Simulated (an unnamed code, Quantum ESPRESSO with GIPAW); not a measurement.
# Solid-state NMR of P2O5 by GIPAW, part 2 of 2

Aim: the magnetic shielding tensor of every site in P2O5 and the field gradients at its nuclei.

Quantum ESPRESSO with GIPAW; PBEsol.

So far. Step 3 (Shieldings): In this run the largest span is that of P (site symmetry 1), with principal values 226.2, 239.9 and 505.2 ppm. On O(3) the most shielded direction lies 5° off its short bond to P: a field along the bond can't mix the bonding orbital with those across it, so the paramagnetic term is smallest there.

## (4) Field gradients

Level of this step: DFT, PBEsol, plane-wave PAW, default files, scalar-relativistic, field gradients (unnamed code).

17O has a quadrupole moment, which couples to the field gradient and broadens the lines. The gradient is a property of the ground-state density and needs no response; it is taken from a second code that counts the whole PAW charge. C_Q = eQV_zz/h, with Q = -0.02558 barn for 17O.

This step: DFT, PBEsol, plane-wave PAW, default files (PAW set soft_2), scalar-relativistic, field gradients (unnamed code), on the same atoms.

File input.yaml:

```yaml
crystal:
  lattice:
    - [0.0, 8.157, 2.6325]
    - [4.0575, 0.0, 2.6325]
    - [4.0575, 8.157, 0.0]
  atoms:
    - { symbol: P, position: [0.7420419559, 0.7603602838, 0.9071283924] }
    - { symbol: P, position: [0.7603602838, 0.7420419559, 0.590469368] }
    - { symbol: P, position: [0.3428716076, 0.659530632, 0.5079580441] }
    - { symbol: P, position: [0.659530632, 0.3428716076, 0.4896397162] }
    - { symbol: O, position: [0.6027778175, 0.6027778175, 0.8972221825] }
    - { symbol: O, position: [0.3527778175, 0.3527778175, 0.6472221825] }
    - { symbol: O, position: [0.9751567001, 0.5683641651, 0.8021221536] }
    - { symbol: O, position: [0.5683641651, 0.9751567001, 0.6543569812] }
    - { symbol: O, position: [0.4478778464, 0.5956430188, 0.2748432999] }
    - { symbol: O, position: [0.5956430188, 0.4478778464, 0.6816358349] }
    - { symbol: O, position: [0.8759999776, 0.1012991001, 0.7335022862] }
    - { symbol: O, position: [0.1012991001, 0.8759999776, 0.2891986362] }
    - { symbol: O, position: [0.5164977138, 0.9608013638, 0.3740000224] }
    - { symbol: O, position: [0.9608013638, 0.5164977138, 0.1487008999] }
kpoints:
  mp_grid: { grid: [4, 4, 4] }
scf:
  occupations: { method: fixed }
hamiltonian:
  xc: pbesol
  pseudopotentials: { kind: paw, frozen_core: stored }
output:
  forces: false
  stress: false
  efg: { quadrupole_moments_barn: { O: -0.02558 } }
```

Command:

```
$ dft run input.yaml --threads 4 --pin off --max-ram 16384MiB --backend cpu --events-out ev --progress --plain --runs-dir out
```

The program printed:

```text
[... set-up, SCF cycles and energies left out ...]
--- PAW observables at the nuclei: V_zz in 10²¹ V/m², potentials from the cell's mean, atoms counted from 1 ---
  atom   1  P  V_zz =    -6.280083   η = 0.2390   by run symmetry: allowed
  atom   2  P  V_zz =    -6.280083   η = 0.2390   by run symmetry: allowed
  atom   3  P  V_zz =    -6.280083   η = 0.2390   by run symmetry: allowed
  atom   4  P  V_zz =    -6.280083   η = 0.2390   by run symmetry: allowed
  atom   5  O  V_zz =   +13.227352   η = 0.5981   by run symmetry: allowed   C_q = -8.1814 MHz
  atom   6  O  V_zz =   +13.227352   η = 0.5981   by run symmetry: allowed   C_q = -8.1814 MHz
  atom   7  O  V_zz =   +14.357638   η = 0.3225   by run symmetry: allowed   C_q = -8.8805 MHz
  atom   8  O  V_zz =   +14.357638   η = 0.3225   by run symmetry: allowed   C_q = -8.8805 MHz
  atom   9  O  V_zz =   +14.357638   η = 0.3225   by run symmetry: allowed   C_q = -8.8805 MHz
  atom  10  O  V_zz =   +14.357638   η = 0.3225   by run symmetry: allowed   C_q = -8.8805 MHz
  atom  11  O  V_zz =    +7.443038   η = 0.1505   by run symmetry: allowed   C_q = -4.6037 MHz
  atom  12  O  V_zz =    +7.443038   η = 0.1505   by run symmetry: allowed   C_q = -4.6037 MHz
  atom  13  O  V_zz =    +7.443038   η = 0.1505   by run symmetry: allowed   C_q = -4.6037 MHz
  atom  14  O  V_zz =    +7.443038   η = 0.1505   by run symmetry: allowed   C_q = -4.6037 MHz
[the lines on potentials at the nuclei are left out]
```

Elapsed: 4 s, on 4 threads of Arm Neoverse V1, shared host; peak memory 0.52 GiB; 13 s of CPU time.

Among nuclei of half-integer spin the second-order effect is largest for 17O on O(2) (spin 5/2, C_Q -8.88 MHz): at 9.4 T it moves the centre of gravity of the MAS line by -166 ppm from δ_iso, and by a quarter of that at twice the field, by δ_Q = −(3/40)(C_Q/ν0)²(1 + η²/3)[I(I+1) − 3/4]/[I²(2I−1)²] × 10⁶ ppm with ν0 = 54.3 MHz.

## (5) NMR parameters by site

Covalently bonded atoms count as neighbours within 1.18 times the sum of their radii. Otherwise a cation's neighbours lie within 1.2 times its shortest bond (1.3 for large cations, each anion's radius taken off where they differ), and an anion's are the cations that count it.

```csv
site,atom no.,atoms in cell,surroundings,bonds (Å),σ_iso (ppm),C_Q (MHz),η_Q
P,1,4,"PO4, Q3",1.46 to 1.60,323.8,-,-
O(1),5,2,"bridging P-O-P, 121°",1.598,100.8,-8.18,0.60
O(2),7,4,"bridging P-O-P, 134°",1.58 to 1.60,113.2,-8.88,0.32
O(3),11,4,non-bridging on P,1.459,117.0,-4.60,0.15
```

By surroundings the O shieldings are bridging P-O-P: 100.8 to 113.2; non-bridging on P: 117.0 ppm.

Simulated spectrum: 31P MAS at 15 kHz, 16.4 T (282.9 MHz), lines broadened by 1.2 ppm; the axis counts ppm from the isotropic position of P, as −Δσ; rigid lattice, with dipolar and J couplings left out. Lines over 1.5 % of the strongest (ppm: area): 159.1: 0.04, 106.0: 0.27, 53.0: 1.00, 0.0: 0.60, -53.0: 0.28, -106.0: 0.41, -159.1: 0.12, -212.1: 0.04. Spinning sidebands lie 53.0 ppm apart.

Simulated spectrum: 17O fast MAS, 9.4 T (54.3 MHz), central transition to second order, lines broadened by 5.9 ppm; the axis counts ppm from the isotropic position of O(3), as −Δσ; rigid lattice, with dipolar and J couplings and satellite transitions left out.

(offset (ppm), intensity): (48, 0.00), (33, 0.00), (18, 0.00), (3, 0.05), (-12, 0.43), (-21, 1.00), (-27, 0.82), (-42, 0.67), (-56, 0.76), (-63, 0.99), (-72, 0.58), (-87, 0.36), (-96, 0.43), (-101, 0.40), (-116, 0.28), (-132, 0.24), (-147, 0.23), (-161, 0.24), (-176, 0.30), (-178, 0.30), (-192, 0.20), (-206, 0.21), (-221, 0.25), (-227, 0.30), (-236, 0.19), (-251, 0.15), (-266, 0.13), (-281, 0.11), (-296, 0.04), (-311, 0.03), (-326, 0.03), (-341, 0.03), (-355, 0.02), (-371, 0.02), (-386, 0.02), (-400, 0.02), (-415, 0.00), (-431, 0.00), (-445, 0.00)

Most prominent maxima (ppm: height): -21: 1.00, -63: 0.99, -96: 0.43, -178: 0.30, -227: 0.30.

## (6) What the settings change

Each row names what was changed: another mesh tests the sampling of the zone; another file of one element tests how much hangs on the way the file is built.

Changes of σ_iso (ppm) against the run above (PBEsol, cutoffs 55 and 330 Ry, mesh 3×3×3).

| run | f-sum miss | P | O(1) | O(2) | O(3) |
| --- | --- | --- | --- | --- | --- |
| mesh 4×4×4 | 0.0077 | +0.0 | +0.0 | +0.9 | +0.8 |
| file P.pbesol-nl-kjpaw | 0.041 | +5.2 | +0.0 | +0.1 | +1.1 |

The largest move is +5.2 ppm, on P, from file P.pbesol-nl-kjpaw.

## (7) Outcome

| Quantity | Value |
| --- | --- |
| 31P shielding without shape term | 323.8 ppm |
| 17O shielding without shape term | 100.8, 113.2, 117.0 ppm |
| 17O size of C_Q | 8.18, 8.88, 4.60 MHz |

31P has one site (PO4, Q3), with isotropic shielding 323.8 ppm (shape term left out). A shift needs a reference, δ = σ_ref − σ, fixed on measured compounds; these shieldings lie outside the range that the measured compounds cover, so none is given. Going to mesh 4×4×4 changes no isotropic shielding by more than 0.91 ppm, so the main run is converged in that respect. A higher cutoff was not carried through on these files. In PBE checks against another PAW code, field gradients made this way came out (cores as stored) 4 to 9 % larger on O (three silicas and corundum) and 6 % smaller on Al (corundum alone). This build of gipaw.x prints that it is not audited and that its numbers are no references by themselves. It also reports spline_ps as false although the input sets it; why was not traced. The field gradients use PAW files made for PBE.

[Banner, clock, file and message-heading lines were taken out of the pw.x and gipaw.x logs.]

[Logs are printed without paths, hosts, clocks, repeated set-up lines and the standing remarks that a program may print on its own settings, such as how far it seeks lower states.]

[Hosts, paths, dates, database ids (printed as entryN), source tags and the programs' standing remarks are cut or masked in the printed files.]

[Where no reference line passes its bar on scatter, no shift is given, so a measured shift of this compound may stand uncompared.]

[This study's Quantum ESPRESSO runs used a patched development version (8.0dev).]
